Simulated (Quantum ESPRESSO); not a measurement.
# Bands by layer and vacuum level of bilayer T-SnBr2, part 6 of 8

How far below the vacuum do the levels of bilayer T-SnBr2 lie, and where along the normal do they sit?

Quantum ESPRESSO 7.5; DFT, PBEsol, plane waves, ultrasoft GBRV pseudopotentials, scalar-relativistic (the session's first sound run).

So far. Step 2 (The crystal that the slab is cut from): At this level the gap is 1.83 eV on the k-mesh of the self-consistent run, which can miss the band edges.

**9. With spin–orbit coupling**

Level of this step: DFT, PBEsol, plane waves, norm-conserving PseudoDojo pseudopotentials, with spin-orbit coupling (Quantum ESPRESSO).

The bands are solved at chosen points on the fixed potential.

The input, bands.in:

```
&control
  calculation = 'bands'
  prefix = 'pes'
  outdir = './tmp'
  pseudo_dir = './pp'
  verbosity = 'high'
/
&system
  ibrav = 0
  nat = 6
  ntyp = 2
  ecutwfc = 72.0
  ecutrho = 288.0
  occupations = 'smearing'
  nbnd = 80
  smearing = 'fd'
  degauss = 0.00147
  noncolin = .true.
  lspinorb = .true.
/
&electrons
  conv_thr = 3.6e-08
  mixing_beta = 0.3
  electron_maxstep = 120
  mixing_mode = 'local-TF'
  diago_full_acc = .true.
/
ATOMIC_SPECIES
Br 79.9040 Br.upf
Sn 118.7100 Sn.upf
CELL_PARAMETERS angstrom
 4.329809940 0.000000000 0.000000000
 -2.164904970 3.749723650 0.000000000
 0.000000000 0.000000000 24.905508420
ATOMIC_POSITIONS crystal
Br 0.333333330 0.666666670 0.685465140
Sn 0.000000000 0.000000000 0.620422390
Br 0.666666670 0.333333330 0.555579300
Br 0.333333330 0.666666670 0.444420700
Sn 0.000000000 0.000000000 0.379577610
Br 0.666666670 0.333333330 0.314534860
K_POINTS crystal
61
 0.33333333 0.33333333 0.00000000 1
 0.31666667 0.31666667 0.00000000 1
 0.30000000 0.30000000 0.00000000 1
 0.28333333 0.28333333 0.00000000 1
 0.26666667 0.26666667 0.00000000 1
 0.25000000 0.25000000 0.00000000 1
 ! [... 53 more points ...]
 0.34166667 0.31666667 0.00000000 1
 0.33333333 0.33333333 0.00000000 1
```

The run is started by

```bash
$ OMP_NUM_THREADS=1 mpirun -n 4 pw.x -nk 4 -in bands.in > bands.out
```

Log:

```text
[banner, memory and clock lines left out]
Program PWSCF v.7.5 starts

          URL

     Atomic positions and unit cell read from directory:
     ./tmp/pes.save/

     Message from routine setup:
     using ibrav=0 with symmetry is DISCOURAGED, use correct ibrav instead

     G-vector sticks info

     bravais-lattice index     =            0
     lattice parameter (alat)  =       8.1822  a.u.
     unit-cell volume          =    2728.7271 (a.u.)^3
     number of atoms/cell      =            6
     number of atomic types    =            2
     number of electrons       =        56.00
     number of Kohn-Sham states=           80
     kinetic-energy cutoff     =      72.0000  Ry
     charge density cutoff     =     288.0000  Ry
     Exchange-correlation= PBESOL
                           (   1   4  10   8   0   0   0)
     Non magnetic calculation with spin-orbit

     celldm(1)=   8.182155  celldm(2)=   0.000000  celldm(3)=   0.000000
     celldm(4)=   0.000000  celldm(5)=   0.000000  celldm(6)=   0.000000

     crystal axes: (cart. coord. in units of alat)
               a(1) = (   1.000000   0.000000   0.000000 )
               a(2) = (  -0.500000   0.866025   0.000000 )
               a(3) = (   0.000000   0.000000   5.752102 )

     reciprocal axes: (cart. coord. in units 2 pi/alat)
               b(1) = (  1.000000  0.577351 -0.000000 )
               b(2) = (  0.000000  1.154701  0.000000 )
               b(3) = (  0.000000 -0.000000  0.173849 )

     PseudoPot. # 1 for Br read from file:
     ./pp/Br.upf
     Pseudo is Norm-conserving + core correction, Zval =  7.0
     Generated using ONCVPSP code by D. R. Hamann
     Using radial grid of 1110 points, 10 beta functions with:
                l(1) =   0
                l(2) =   0
                l(3) =   1
                l(4) =   1
                l(5) =   1
                l(6) =   1
                l(7) =   2
                l(8) =   2
                l(9) =   2
               l(10) =   2

     PseudoPot. # 2 for Sn read from file:
     ./pp/Sn.upf
     Pseudo is Norm-conserving + core correction, Zval = 14.0
     Generated using ONCVPSP code by D. R. Hamann
     Using radial grid of 1648 points, 10 beta functions with:
                l(1) =   0
                l(2) =   0
                l(3) =   1
                l(4) =   1
                l(5) =   1
                l(6) =   1
                l(7) =   2
                l(8) =   2
                l(9) =   2
               l(10) =   2

     atomic species   valence    mass     pseudopotential
     Br                7.00    79.90400     Br( 1.00)
     Sn               14.00   118.71000     Sn( 1.00)

     12 Sym. Ops., with inversion, found

                                    s                        frac. trans.

      isym =  1     identity

 cryst.   s( 1) = (     1          0          0      )
                  (     0          1          0      )
                  (     0          0          1      )

 cart.    s( 1) = (  1.0000000  0.0000000  0.0000000 )
                  (  0.0000000  1.0000000  0.0000000 )
                  (  0.0000000  0.0000000  1.0000000 )

      isym =  2     180 deg rotation - cart. axis [1,0,0]

 cryst.   s( 2) = (     1          0          0      )
                  (    -1         -1          0      )
                  (     0          0         -1      )

 cart.    s( 2) = (  1.0000000  0.0000000  0.0000000 )
                  (  0.0000000 -1.0000000  0.0000000 )
                  (  0.0000000  0.0000000 -1.0000000 )

      isym =  3     120 deg rotation - cryst. axis [0,0,1]

 cryst.   s( 3) = (     0          1          0      )
                  (    -1         -1          0      )
                  (     0          0          1      )

 cart.    s( 3) = ( -0.5000000 -0.8660258  0.0000000 )
                  (  0.8660250 -0.5000000  0.0000000 )
                  (  0.0000000  0.0000000  1.0000000 )

      isym =  4     120 deg rotation - cryst. axis [0,0,-1]

 cryst.   s( 4) = (    -1         -1          0      )
                  (     1          0          0      )
                  (     0          0          1      )

 cart.    s( 4) = ( -0.5000000  0.8660258  0.0000000 )
                  ( -0.8660250 -0.5000000  0.0000000 )
                  (  0.0000000  0.0000000  1.0000000 )

      isym =  5     180 deg rotation - cryst. axis [0,1,0]

 cryst.   s( 5) = (    -1         -1          0      )
[...]
cart.    s( 5) = ( -0.5000000 -0.8660258  0.0000000 )
[...]
isym =  6     180 deg rotation - cryst. axis [1,1,0]

 cryst.   s( 6) = (     0          1          0      )
[...]
cart.    s( 6) = ( -0.5000000  0.8660258  0.0000000 )
[...]
isym =  7     inversion

 cryst.   s( 7) = (    -1          0          0      )
[...]
cart.    s( 7) = ( -1.0000000  0.0000000  0.0000000 )
[...]
isym =  8     inv. 180 deg rotation - cart. axis [1,0,0]

 cryst.   s( 8) = (    -1          0          0      )
[...]
cart.    s( 8) = ( -1.0000000  0.0000000  0.0000000 )
[...]
isym =  9     inv. 120 deg rotation - cryst. axis [0,0,1]

 cryst.   s( 9) = (     0         -1          0      )
[...]
cart.    s( 9) = (  0.5000000  0.8660258  0.0000000 )
[...]
isym = 10     inv. 120 deg rotation - cryst. axis [0,0,-1]

 cryst.   s(10) = (     1          1          0      )
[...]
cart.    s(10) = (  0.5000000 -0.8660258  0.0000000 )
[...]
isym = 11     inv. 180 deg rotation - cryst. axis [0,1,0]

 cryst.   s(11) = (     1          1          0      )
                  (     0         -1          0      )
                  (     0          0          1      )

 cart.    s(11) = (  0.5000000  0.8660258  0.0000000 )
                  (  0.8660250 -0.5000000  0.0000000 )
                  (  0.0000000  0.0000000  1.0000000 )

      isym = 12     inv. 180 deg rotation - cryst. axis [1,1,0]

 cryst.   s(12) = (     0         -1          0      )
                  (    -1          0          0      )
                  (     0          0          1      )

 cart.    s(12) = (  0.5000000 -0.8660258  0.0000000 )
                  ( -0.8660250 -0.5000000  0.0000000 )
                  (  0.0000000  0.0000000  1.0000000 )

   Cartesian axes

     site n.     atom                  positions (alat units)
         1        Br     tau(   1) = (  -0.0000000   0.5773500   3.9428654  )
         2        Sn     tau(   2) = (   0.0000000   0.0000000   3.5687329  )
         3        Br     tau(   3) = (   0.5000000   0.2886750   3.1957488  )
[...]
4        Br     tau(   4) = (  0.3333333  0.6666667  0.4444207  )
         5        Sn     tau(   5) = (  0.0000000  0.0000000  0.3795776  )
         6        Br     tau(   6) = (  0.6666667  0.3333333  0.3145349  )

     number of k points=    61  Fermi-Dirac smearing, width (Ry)=  0.0015
                       cart. coord. in units 2pi/alat
        k(    1) = (   0.3333333   0.5773505   0.0000000), wk =   0.0163934
        k(    2) = (   0.3166667   0.5484830   0.0000000), wk =   0.0163934
        k(    3) = (   0.3000000   0.5196155   0.0000000), wk =   0.0163934
        k(    4) = (   0.2833333   0.4907480   0.0000000), wk =   0.0163934
        k(    5) = (   0.2666667   0.4618804   0.0000000), wk =   0.0163934
        k(    6) = (   0.2500000   0.4330129   0.0000000), wk =   0.0163934
        k(    7) = (   0.2333333   0.4041454   0.0000000), wk =   0.0163934
        k(    8) = (   0.2166667   0.3752779   0.0000000), wk =   0.0163934
        k(    9) = (   0.2000000   0.3464103   0.0000000), wk =   0.0163934
        k(   10) = (   0.1833333   0.3175428   0.0000000), wk =   0.0163934
        k(   11) = (   0.1666667   0.2886753   0.0000000), wk =   0.0163934
        k(   12) = (   0.1500000   0.2598077   0.0000000), wk =   0.0163934
        k(   13) = (   0.1333333   0.2309402   0.0000000), wk =   0.0163934
        k(   14) = (   0.1166667   0.2020727   0.0000000), wk =   0.0163934
        k(   15) = (   0.1000000   0.1732052   0.0000000), wk =   0.0163934
        k(   16) = (   0.0833333   0.1443376   0.0000000), wk =   0.0163934
[...]
cryst. coord.
[...]
k(   54) = (   0.3916667   0.2166667   0.0000000), wk =   0.0163934
        k(   55) = (   0.3833333   0.2333333   0.0000000), wk =   0.0163934
        k(   56) = (   0.3750000   0.2500000   0.0000000), wk =   0.0163934
        k(   57) = (   0.3666667   0.2666667   0.0000000), wk =   0.0163934
        k(   58) = (   0.3583333   0.2833333   0.0000000), wk =   0.0163934
        k(   59) = (   0.3500000   0.3000000   0.0000000), wk =   0.0163934
        k(   60) = (   0.3416667   0.3166667   0.0000000), wk =   0.0163934
        k(   61) = (   0.3333333   0.3333333   0.0000000), wk =   0.0163934

     Dense  grid:   225159 G-vectors     FFT dimensions: (  45,  45, 256)

     Dynamical RAM for                 wfc:      68.73 MB

     Dynamical RAM for     wfc (w. buffer):      68.73 MB

     Dynamical RAM for           str. fact:       6.87 MB

     Dynamical RAM for           local pot:       0.00 MB

     Dynamical RAM for          nlocal pot:      87.63 MB

     Dynamical RAM for                qrad:       7.14 MB

     Dynamical RAM for          rho,v,vnew:      88.69 MB

     Dynamical RAM for           G-vectors:      14.60 MB

     Dynamical RAM for          h,s,v(r/c):       1.17 MB

     Dynamical RAM for          <psi|beta>:       0.50 MB

     Dynamical RAM for                 psi:     137.46 MB

     Dynamical RAM for                hpsi:     137.46 MB

     Dynamical RAM for      wfcinit/wfcrot:     103.24 MB

     The potential is recalculated from file :
     ./tmp/pes.save/charge-density

     Starting wfcs are   68 randomized atomic wfcs +   12 random wfcs

     Band Structure Calculation
     Davidson diagonalization with overlap

     Computing kpt #:     1  of    16 on this pool

     Computing kpt #:     2  of    16 on this pool

     Computing kpt #:     3  of    16 on this pool

     Computing kpt #:     4  of    16 on this pool

     Computing kpt #:     5  of    16 on this pool

     Computing kpt #:     6  of    16 on this pool

     Computing kpt #:     7  of    16 on this pool

     Computing kpt #:     8  of    16 on this pool

     Computing kpt #:     9  of    16 on this pool

     Computing kpt #:    10  of    16 on this pool

     Computing kpt #:    11  of    16 on this pool

     Computing kpt #:    12  of    16 on this pool

     Computing kpt #:    13  of    16 on this pool

     Computing kpt #:    14  of    16 on this pool

     Computing kpt #:    15  of    16 on this pool

     Computing kpt #:    16  of    16 on this pool

     ethr =  6.43E-11,  avg # of iterations = 66.3

     End of band structure calculation

          k = 0.3333 0.5774 0.0000 ( 28239 PWs)   bands (ev):

   -22.5271 -22.5271 -22.5271 -22.5271 -22.5148 -22.5148 -22.5147 -22.5147
   -21.4875 -21.4875 -21.4874 -21.4874 -21.4872 -21.4872 -21.4871 -21.4871
   -21.4696 -21.4696 -21.4695 -21.4695 -15.2631 -15.2631 -15.2614 -15.2614
   -15.2093 -15.2093 -15.2076 -15.2076  -7.7703  -7.7703  -7.7174  -7.7174
    -4.9735  -4.9735  -4.8919  -4.8919  -4.6626  -4.6626  -4.5630  -4.5630
    -4.4704  -4.4704  -4.1960  -4.1960  -3.3125  -3.3125  -3.2353  -3.2353
    -2.8515  -2.8515  -2.7394  -2.7394  -1.5110  -1.5110  -1.1577  -1.1577
     2.3445   2.3445   2.6127   2.6127   2.7574   2.7574   3.0155   3.0155
     3.1246   3.1246   3.2856   3.2856   5.6174   5.6174   6.2944   6.2944
     6.3095   6.3095   6.4627   6.4627   6.6465   6.6465   6.6636   6.6636

          k = 0.3167 0.5485 0.0000 ( 28191 PWs)   bands (ev):

   -22.5271 -22.5271 -22.5271 -22.5271 -22.5148 -22.5148 -22.5147 -22.5147
   -21.4880 -21.4880 -21.4879 -21.4879 -21.4867 -21.4867 -21.4867 -21.4867
   -21.4696 -21.4696 -21.4695 -21.4695 -15.2751 -15.2751 -15.2574 -15.2574
   -15.2074 -15.2074 -15.2058 -15.2058  -7.7682  -7.7682  -7.7172  -7.7172
    -4.9743  -4.9743  -4.8908  -4.8908  -4.6665  -4.6665  -4.5647  -4.5647
    -4.4458  -4.4458  -4.1759  -4.1759  -3.3323  -3.3323  -3.2158  -3.2158
[...]
k = 0.3000 0.5196 0.0000 ( 28205 PWs)   bands (ev):

[...]
k = 0.2833 0.4907 0.0000 ( 28189 PWs)   bands (ev):

[...]
k = 0.2667 0.4619 0.0000 ( 28181 PWs)   bands (ev):

[...]
k = 0.2500 0.4330 0.0000 ( 28175 PWs)   bands (ev):

[...]
k = 0.2333 0.4041 0.0000 ( 28207 PWs)   bands (ev):

[...]
k = 0.2167 0.3753 0.0000 ( 28171 PWs)   bands (ev):

[...]
k = 0.2000 0.3464 0.0000 ( 28167 PWs)   bands (ev):

[...]
k = 0.1833 0.3175 0.0000 ( 28151 PWs)   bands (ev):

[...]
k = 0.1667 0.2887 0.0000 ( 28135 PWs)   bands (ev):

[...]
k = 0.1500 0.2598 0.0000 ( 28155 PWs)   bands (ev):

[...]
k = 0.1333 0.2309 0.0000 ( 28117 PWs)   bands (ev):

[...]
k = 0.1167 0.2021 0.0000 ( 28109 PWs)   bands (ev):

[...]
k = 0.1000 0.1732 0.0000 ( 28123 PWs)   bands (ev):

[...]
k = 0.0833 0.1443 0.0000 ( 28089 PWs)   bands (ev):

[...]
k = 0.4750 0.2742 0.0000 ( 28188 PWs)   bands (ev):

[...]
k = 0.5000 0.2887 0.0000 ( 28192 PWs)   bands (ev):

[...]
k = 0.4917 0.3031 0.0000 ( 28196 PWs)   bands (ev):

[...]
k = 0.4833 0.3175 0.0000 ( 28180 PWs)   bands (ev):

[...]
k = 0.4750 0.3320 0.0000 ( 28173 PWs)   bands (ev):

[...]
k = 0.4667 0.3464 0.0000 ( 28179 PWs)   bands (ev):

[...]
k = 0.4583 0.3608 0.0000 ( 28179 PWs)   bands (ev):

[...]
-5.2399  -5.2399  -4.9223  -4.9223  -4.3238  -4.3238  -4.2366  -4.2366
    -3.9131  -3.9131  -3.7415  -3.7415  -3.2625  -3.2625  -3.1532  -3.1532
    -2.9029  -2.9029  -2.7942  -2.7942  -1.6803  -1.6803  -1.6204  -1.6204
     1.6988   1.6988   1.8009   1.8009   2.8792   2.8792   2.9504   2.9504
     3.1893   3.1893   3.4677   3.4677   4.4973   4.4973   5.0846   5.0846
     6.6248   6.6248   6.6466   6.6466   6.9378   6.9378   7.1650   7.1650

          k = 0.4500 0.3753 0.0000 ( 28177 PWs)   bands (ev):

   -22.5273 -22.5273 -22.5273 -22.5273 -22.5146 -22.5146 -22.5145 -22.5145
   -21.4916 -21.4916 -21.4916 -21.4916 -21.4839 -21.4839 -21.4839 -21.4839
[... further rows ...]
```

Wall time 14 min (4 MPI ranks of AMD EPYC 9R14 (Zen 4), shared host).

This step gave:

```yaml
gap_on_the_path: 1.675 eV
least_direct_gap_on_the_path: 2.046 eV
valence_top_on_path: 0 eV
```

Electronic bands along the path, in eV, zero at the valence-band maximum; v1 is the highest filled band, c1 the lowest empty one:

```tsv
point	v4	v3	v2	v1	c1	c2	c3	c4
K	-0.35	-0.35	0.00	0.00	3.50	3.50	3.77	3.77
halfway	-0.30	-0.30	-0.23	-0.23	2.90	2.90	3.01	3.01
Γ	-1.01	-1.01	-0.37	-0.37	1.68	1.68	1.85	1.85
halfway	-0.51	-0.51	-0.20	-0.20	2.44	2.44	2.72	2.72
M	-0.64	-0.64	-0.52	-0.52	2.69	2.69	2.86	2.86
halfway	-0.38	-0.38	-0.27	-0.27	3.20	3.20	3.27	3.27
K	-0.35	-0.35	0.00	0.00	3.50	3.50	3.77	3.77
```

The path shows an indirect gap of 1.68 eV (valence top at K, conduction bottom at Γ). The least direct gap is 2.05 eV.

[end of part 6 of 8]

[Logs are printed without paths, hosts, clocks, repeated set-up lines and the standing remarks that a program may print on its own settings, such as how far it seeks lower states.]

[Hosts, paths, dates, database ids (printed as entryN), source tags and the programs' standing remarks are cut or masked in the printed files.]

[Maps of the electrostatic potential energy from the unnamed code leave out the sawtooth potential of an applied field or a dipole correction, so their vacuum need not be flat; work functions include it.]
